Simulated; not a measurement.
# BaZrS3 (Pnma): phonons and vibrational spectra, part 2 of 3

The cell of BaZrS3 (Pnma) is at rest. What are its phonons? After the zone centre comes a 2×1×2 q mesh on a 6×6×6 k mesh.

DFT PBEsol, scalar-relativistic, plane waves, PAW; PAW set soft_1.

So far: Starting point; Linear response at the zone centre.

## 2. Linear response at the zone centre (continued)

Transverse modes. Infrared lines, with heights relative to the strongest:

```
position (cm⁻¹)  lines merged  relative intensity
             50             1                  14
             62             1                 0.2
             66             1                 0.3
             68             1                  29
             78             1                  28
             83             1                 8.1
            112             1                  86
            116             1                  86
            119             1                  73
            128             1                 0.5
            135             1                 1.9
            138             1                  19
            155             1                 8.9
            157             1                  27
            169             1                 1.4
            176             1                 0.3
            218             1                 5.1
            226             3                 7.9
            248             1                 1.4
            287             1                 3.9
            290             2                  96
            294             1                  87
            300             1                 100
```

Activity x (w_L - w)^4 (n + 1)/w, 532 nm, 300 K; the tensors are static ones, while 532 nm light lies above the computed direct gap, where resonance would change the heights; modes without the macroscopic field alone. Lines of the Raman spectrum (strongest = 100):

```
position (cm⁻¹)  lines merged  relative intensity
             60             1                  15
             64             1                  27
             76             1                 3.9
             77             1                 0.1
             82             1                  10
             86             1                 1.1
             97             1                  14
             98             1                  45
            110             1                 1.7
            144             1                 100
            167             1                 0.3
            168             1                  16
            175             1                 0.1
            202             1                 3.7
            203             1                 5.1
            207             1                  54
            215             1                  40
            291             2                 0.3
            305             1                  13
            390             1                 1.2
            400             1                 0.1
```

Before it was imposed, the acoustic sum rule was missed by 1.9e-5 eV/Å² and the charge sum rule by 0.13 e. The charge miss is large and points to the mesh or the basis. The lowest optical mode is real, 49.7 cm⁻¹.

## 3. Phonons on a q mesh

The mesh has a single point along some directions, so zone-edge points there are not solved. Linear response on a 2×1×2 q mesh gives force constants as far as a supercell of that size would, and the tensors from the zone-centre run are typed in so that the long-range dipole term is interpolated apart.

input.yaml

```yaml
crystal:
  lattice:
    - [7.0737451078, 0.0, 0.0]
    - [0.0, 9.9106056128, 0.0]
    - [0.0, 0.0, 6.9228862776]
  atoms:
    - { symbol: Ba, position: [0.0543019787, 0.25, 0.0122428803] }
    - { symbol: Ba, position: [0.4456980213, 0.75, 0.5122428803] }
    - { symbol: Ba, position: [0.5543019787, 0.25, 0.4877571197] }
    - { symbol: Ba, position: [0.9456980213, 0.75, 0.9877571197] }
    - { symbol: Zr, position: [0.0, 0.0, 0.5] }
    - { symbol: Zr, position: [0.5, 0.0, 0.0] }
    - { symbol: Zr, position: [0.5, 0.5, 0.0] }
    - { symbol: Zr, position: [0.0, 0.5, 0.5] }
    - { symbol: S, position: [0.9942537235, 0.25, 0.5653911028] }
    - { symbol: S, position: [0.5057462765, 0.75, 0.0653911028] }
    - { symbol: S, position: [0.4942537235, 0.25, 0.9346088972] }
    - { symbol: S, position: [0.0057462765, 0.75, 0.4346088972] }
    - { symbol: S, position: [0.2080306635, 0.9656520016, 0.7924794632] }
    - { symbol: S, position: [0.2919693365, 0.0343479984, 0.2924794632] }
    - { symbol: S, position: [0.7080306635, 0.5343479984, 0.7075205368] }
    - { symbol: S, position: [0.7919693365, 0.4656520016, 0.2075205368] }
    - { symbol: S, position: [0.7919693365, 0.0343479984, 0.2075205368] }
    - { symbol: S, position: [0.7080306635, 0.9656520016, 0.7075205368] }
    - { symbol: S, position: [0.2919693365, 0.4656520016, 0.2924794632] }
    - { symbol: S, position: [0.2080306635, 0.5343479984, 0.7924794632] }
kpoints:
  mp_grid: { grid: [6, 6, 6] }
hamiltonian:
  xc: pbesol
  pseudopotentials: { kind: paw, paw: { folder: soft_1 }, xc_functional: pbe }
scf:
  occupations: { method: fixed }
output:
  eigenvalues: true
phonons:
  method: dfpt
  qmesh: [2, 1, 2]
  temperatures: { t_max: 1000, t_step: 50 }
  qpath:
    path:
      - [[0.0, 0.0, 0.0], [0.0, 0.0, 0.5], [0.5, 0.0, 0.5], [0.5, 0.0, 0.0], [0.0, 0.0, 0.0], [0.0, 0.5, 0.0], [0.0, 0.5, 0.5], [0.5, 0.5, 0.5], [0.5, 0.5, 0.0], [0.0, 0.5, 0.0]]
      - [[0.5, 0.0, 0.0], [0.5, 0.5, 0.0]]
      - [[0.0, 0.5, 0.5], [0.0, 0.0, 0.5]]
    npoints: 10
  non_analytic_term:
    high_frequency_dielectric_tensor: [[10.1943, 0.0, 0.0], [0.0, 10.3013, 0.0], [0.0, 0.0, 10.0139]]
    born_effective_charges:
      - { species: Ba, tensor: [[2.6681, 0.0, -0.2096], [0.0, 2.6873, 0.0], [-0.2352, 0.0, 2.7125]] }
      - { species: Ba, tensor: [[2.6681, 0.0, 0.2096], [0.0, 2.6873, 0.0], [0.2352, 0.0, 2.7125]] }
      - { species: Ba, tensor: [[2.6681, 0.0, 0.2096], [0.0, 2.6873, 0.0], [0.2352, 0.0, 2.7125]] }
      - { species: Ba, tensor: [[2.6681, 0.0, -0.2096], [0.0, 2.6873, 0.0], [-0.2352, 0.0, 2.7125]] }
      - { species: Zr, tensor: [[7.8686, -0.011, 0.7049], [-0.0385, 8.0251, 0.8489], [-0.9158, -1.108, 7.6751]] }
      - { species: Zr, tensor: [[7.8686, -0.011, -0.7049], [-0.0385, 8.0251, -0.8489], [0.9158, 1.108, 7.6751]] }
      - { species: Zr, tensor: [[7.8686, 0.011, -0.7049], [0.0385, 8.0251, 0.8489], [0.9158, -1.108, 7.6751]] }
      - { species: Zr, tensor: [[7.8686, 0.011, 0.7049], [0.0385, 8.0251, -0.8489], [-0.9158, 1.108, 7.6751]] }
      - { species: S, tensor: [[-1.9833, 0.0, -0.2246], [0.0, -6.36, 0.0], [0.0126, 0.0, -2.2307]] }
      - { species: S, tensor: [[-1.9833, 0.0, 0.2246], [0.0, -6.36, 0.0], [-0.0126, 0.0, -2.2307]] }
      - { species: S, tensor: [[-1.9833, 0.0, 0.2246], [0.0, -6.36, 0.0], [-0.0126, 0.0, -2.2307]] }
      - { species: S, tensor: [[-1.9833, 0.0, -0.2246], [0.0, -6.36, 0.0], [0.0126, 0.0, -2.2307]] }
      - { species: S, tensor: [[-4.2767, -0.0486, -2.0722], [-0.0838, -2.1762, 0.0084], [-2.0279, -0.0572, -4.0784]] }
      - { species: S, tensor: [[-4.2767, -0.0486, 2.0722], [-0.0838, -2.1762, -0.0084], [2.0279, 0.0572, -4.0784]] }
      - { species: S, tensor: [[-4.2767, 0.0486, 2.0722], [0.0838, -2.1762, 0.0084], [2.0279, -0.0572, -4.0784]] }
      - { species: S, tensor: [[-4.2767, 0.0486, -2.0722], [0.0838, -2.1762, -0.0084], [-2.0279, 0.0572, -4.0784]] }
      - { species: S, tensor: [[-4.2767, -0.0486, -2.0722], [-0.0838, -2.1762, 0.0084], [-2.0279, -0.0572, -4.0784]] }
      - { species: S, tensor: [[-4.2767, -0.0486, 2.0722], [-0.0838, -2.1762, -0.0084], [2.0279, 0.0572, -4.0784]] }
      - { species: S, tensor: [[-4.2767, 0.0486, 2.0722], [0.0838, -2.1762, 0.0084], [2.0279, -0.0572, -4.0784]] }
      - { species: S, tensor: [[-4.2767, 0.0486, -2.0722], [0.0838, -2.1762, -0.0084], [-2.0279, 0.0572, -4.0784]] }
    source: "zone-centre run at this cell"
```

On the command line:

```
dft run input.yaml --threads 16 --pin off --max-ram 61440MiB --backend cuda --events-out ev --progress --plain --runs-dir out --max-vram 78GiB
```

Numbers of over 12 decimals in the logs are rounded to 6 here.

The program printed:

```text
Warning: phonons: the dynamical matrix that this run interpolates holds no multipole term above the dipole-dipole one, and a site of this crystal is no centre of inversion, so its interpolated transverse optical and acoustic branches and sound speeds can stay off near Gamma, and the density of states and the thermodynamics with them. What a run solves at a wave vector of phonons.qpoints, Gamma apart, where the deck admits one, is free of this, and under fd what a larger phonons.supercell samples
[...]
Crystal: 20 atoms, lattice volume = 485.330 Å³
Basis set: ecut = 420 eV, 9501 PW (Γ), exchange–correlation on 96×144×96 points (8 copies of the dense FFT grid, shifted against one another)
Bands: 100, of which v1, the nominal top of the filled ones, is band 80 counted from 1 (79 counted from 0)
Symmetry: 8 space group operations
k-points: 64 of 216
[...]
SCF iter   1: F=—  HF=-50624.303957 eV  |F-HF|=—  |Δ(HF+E_count)|=         —  Δρ=2.75e-2  dr2=5.55e0  ethr=3.10e-3  ⟨swp⟩=5.1  Hψ=24781  notcnv=0  defer=956
[...]
SCF iter   6: F=—  HF=-50622.384319 eV  |F-HF|=—  |Δ(HF+E_count)|=   1.25e-4  Δρ=1.06e-4  dr2=1.21e-4  ethr=2.58e-7  ⟨swp⟩=2.1  Hψ=9818  notcnv=0  defer=1106
[...]
SCF iter  10: F=—  HF=-50622.384521 eV  |F-HF|=—  |Δ(HF+E_count)|=   1.23e-8  Δρ=5.25e-7  dr2=1.90e-9  ethr=2.20e-11  ⟨swp⟩=2.2  Hψ=9232  notcnv=0  defer=818
[...]
SCF 1 converged in 12 iterations: F = -50622.384521 eV  dr2 = 8.15e-12
[...]
SCF converged after 12 iterations
[...]
--- Phonons (Γ-DFPT): 12 representative perturbations + reference (Σ response iterations 55) ---
  ASR residual: 1.730e-5 → 0.000e0 eV/Å²; symmetrization residual: 7.196e-8 eV/Å²
  ASR residual per site (eV/Å²): 2.62e-6 2.62e-6 2.62e-6 2.62e-6 4.16e-6 4.16e-6 4.16e-6 4.16e-6 6.31e-6 6.31e-6 6.31e-6 6.31e-6 1.73e-5 1.73e-5 1.73e-5 1.73e-5 1.73e-5 1.73e-5 1.73e-5 1.73e-5
  Γ frequencies (cm⁻¹): 0.00 0.00 0.00 49.67 51.34 59.92 62.04 63.33 64.30 65.90 68.18 69.92 76.08 77.07 78.55 82.03 82.80 85.90 96.98 98.00 110.47 112.37 113.74 116.29 118.55 128.37 135.43 137.80 143.51 144.88 155.03 157.18 159.80 167.44 168.51 169.33 174.59 176.20 201.99 203.07 206.88 215.19 217.94 220.43 225.70 226.15 226.31 247.61 286.82 289.50 289.54 291.10 291.42 293.68 296.06 300.53 305.10 389.63 400.06 419.27
--- Phonons (arbitrary-q DFPT): 4 irreducible q on the 2×1×2 mesh ---
  q = [0.0000, 0.0000, 0.0000] (star 1, of the zone-centre solve; hermiticity 1.15e-8, symmetrization 2.92e-14): -0.00 -0.00 -0.00 49.67 51.34 59.92 62.04 63.33 64.30 65.90 68.18 69.92 76.08 77.07 78.55 82.03 82.80 85.90 96.98 98.00 110.47 112.37 113.74 116.29 118.55 128.37 135.43 137.80 143.51 144.88 155.03 157.18 159.80 167.44 168.51 169.33 174.59 176.20 201.99 203.07 206.88 215.19 217.94 220.43 225.70 226.15 226.31 247.61 286.82 289.50 289.54 291.10 291.42 293.68 296.06 300.53 305.10 389.63 400.06 419.27
  q = [0.0000, 0.0000, -0.5000] (star 1, 12 solved perturbations in 1056 linear systems a pass and spin channel, the states on 64 of 216 k-point pairs; hermiticity 1.07e-8, symmetrization 2.83e-14): 39.42 39.42 50.57 50.57 53.05 53.05 58.93 58.93 66.39 66.39 72.06 72.06 76.00 76.00 111.28 111.28 114.26 114.26 120.01 120.01 130.54 130.54 136.21 136.21 138.90 138.90 149.94 149.94 153.96 153.96 157.41 157.41 172.80 172.80 174.90 174.90 179.04 179.04 184.38 184.38 193.91 193.91 203.45 203.45 223.48 223.48 237.62 237.62 290.22 290.22 298.10 298.10 298.85 298.85 300.18 300.18 393.56 393.56 410.34 410.34
[...]
sum rule: each row above includes the acoustic sum rule's correction from the zone centre's row sums; it moved no ω² by more than (0.39 cm⁻¹)²
  mesh force constants: q→R imaginary residual 0.00e0; ASR residual 1.730e-5 → 0.000e0 eV/Å²; symmetrization residual 1.421e-14 eV/Å²
  interpolated dispersion: 114 rows × 60 modes
  density of states and harmonic sums: on the 10×7×10 q-mesh, interpolated from the force constants of a 2×1×2 supercell (with the dipole–dipole term of supplied tensors)
  largest difference from the sums on the solved wave vectors: F 1.33e-1 eV, S 1.98e-4 and C_V 6.39e-5 eV/K
  zero-point energy: 0.638938 eV/cell   skipped modes (ω ≤ 0): 3   left out of the sums: 7.14e-5 of the cell's modes: C_V's classical limit lies that fraction below 3 k_B per atom; for a crystal, a wire or a layer, F and S can be off by more, and a phonons.interpolated_qmesh denser along its periods is the remedy for the sampling
```

Run time: 66 s. Hardware: 1 × NVIDIA GB200 with 16 threads of Arm Neoverse V2, shared host; peak memory 13 GiB; 3.3 min of CPU time.

Numbers from this step:

```yaml
sum_rule_residual_before_enforcement: 1.73e-5 eV/Å²
lowest_mode_on_the_q_mesh_acoustic_modes_at_gamma_apart: 29.84 cm⁻¹
highest_frequency_at_a_solved_wavevector_no_lo_to_term_at_gamma: 419.3 cm⁻¹
```

Frequencies (cm⁻¹) solved at each irreducible wavevector; negative means imaginary. Frequencies by wavevector, by row:

```
q in reciprocal lattice units  star  mode 1  mode 2  mode 3  mode 4  mode 58  mode 59  mode 60
                        0 0 0     1       0       0       0    49.7    389.6    400.1    419.3
                     0 0 -0.5     1    39.4    39.4    50.6    50.6    393.6    410.3    410.3
                     -0.5 0 0     1    49.3    49.3    50.6    50.6    394.9    410.4    410.4
                  -0.5 0 -0.5     1    29.8    29.8    50.8    50.8    380.7    405.4    405.4
```

Symmetry leaves 4 wavevectors to solve. The lowest mode among them, the acoustic zeros apart, lies at q = (-0.5, 0, -0.5) and is real, 29.8 cm⁻¹.

## 4. Isotope substitution, element Ba, natural mass 137.327 amu

An isotope changes the mass and not the force constants, so no new electronic calculation is needed; the shifts show which modes move this element.

The same force constants with the mass of Ba changed from 137.327 to 133.905 u (phonopy, no LO-TO term). Both lists are sorted by frequency; levels can cross, so a row need not hold one and the same mode. Modes under 3 cm⁻¹ are left out. Isotope shifts, by row, the first 40 of 60 rows:

```
    q  rank  natural mass (cm⁻¹)  changed mass (cm⁻¹)
0 0 0     4                49.67                49.73
0 0 0     5                51.34                51.62
0 0 0     6                59.92                60.61
0 0 0     7                62.04                62.66
0 0 0     8                63.33                63.65
0 0 0     9                 64.3                65.08
0 0 0    10                 65.9                66.62
0 0 0    11                68.18                68.42
0 0 0    12                69.92                69.95
0 0 0    13                76.08                76.87
0 0 0    14                77.07                78.04
0 0 0    15                78.55                78.83
0 0 0    16                82.03                83.02
0 0 0    17                 82.8                83.02
0 0 0    18                 85.9                86.72
0 0 0    19                96.98                97.02
0 0 0    20                   98                 98.2
0 0 0    21                110.5                110.7
0 0 0    22                112.4                112.7
0 0 0    23                113.7                113.8
0 0 0    24                116.3                116.5
0 0 0    25                118.5                118.9
0 0 0    26                128.4                128.5
0 0 0    27                135.4                135.4
0 0 0    28                137.8                  138
0 0 0    29                143.5                143.6
0 0 0    30                144.9                145.1
0 0 0    31                  155                155.3
0 0 0    32                157.2                157.3
0 0 0    33                159.8                159.8
0 0 0    34                167.4                167.5
0 0 0    35                168.5                168.7
0 0 0    36                169.3                169.5
0 0 0    37                174.6                174.7
0 0 0    38                176.2                176.2
0 0 0    39                  202                  202
0 0 0    40                203.1                203.1
0 0 0    41                206.9                206.9
0 0 0    42                215.2                215.2
0 0 0    43                217.9                217.9
```

A mode of this element alone would shift by +1.27 %. The highest zone-centre frequency without the field goes from 419.3 to 419.3 cm⁻¹ (+0.0 %). The product of the frequency ratios over all optical modes at Γ is 1.145; the product rule, (m/m′)^(3k/2) (M′/M)^(3/2) with k = 4 such atoms and M the mass of the cell, gives 1.145.

## 5. Isotope substitution, element S, natural mass 32.06 amu

The same for S, from 32.06 to 33.97 u.

[end of part 2 of 3]

[Logs are printed without paths, hosts, clocks, repeated set-up lines and the standing remarks that a program may print on its own settings, such as how far it seeks lower states.]

[Hosts, paths, dates, database ids (printed as entryN), source tags and the programs' standing remarks are cut or masked in the printed files.]
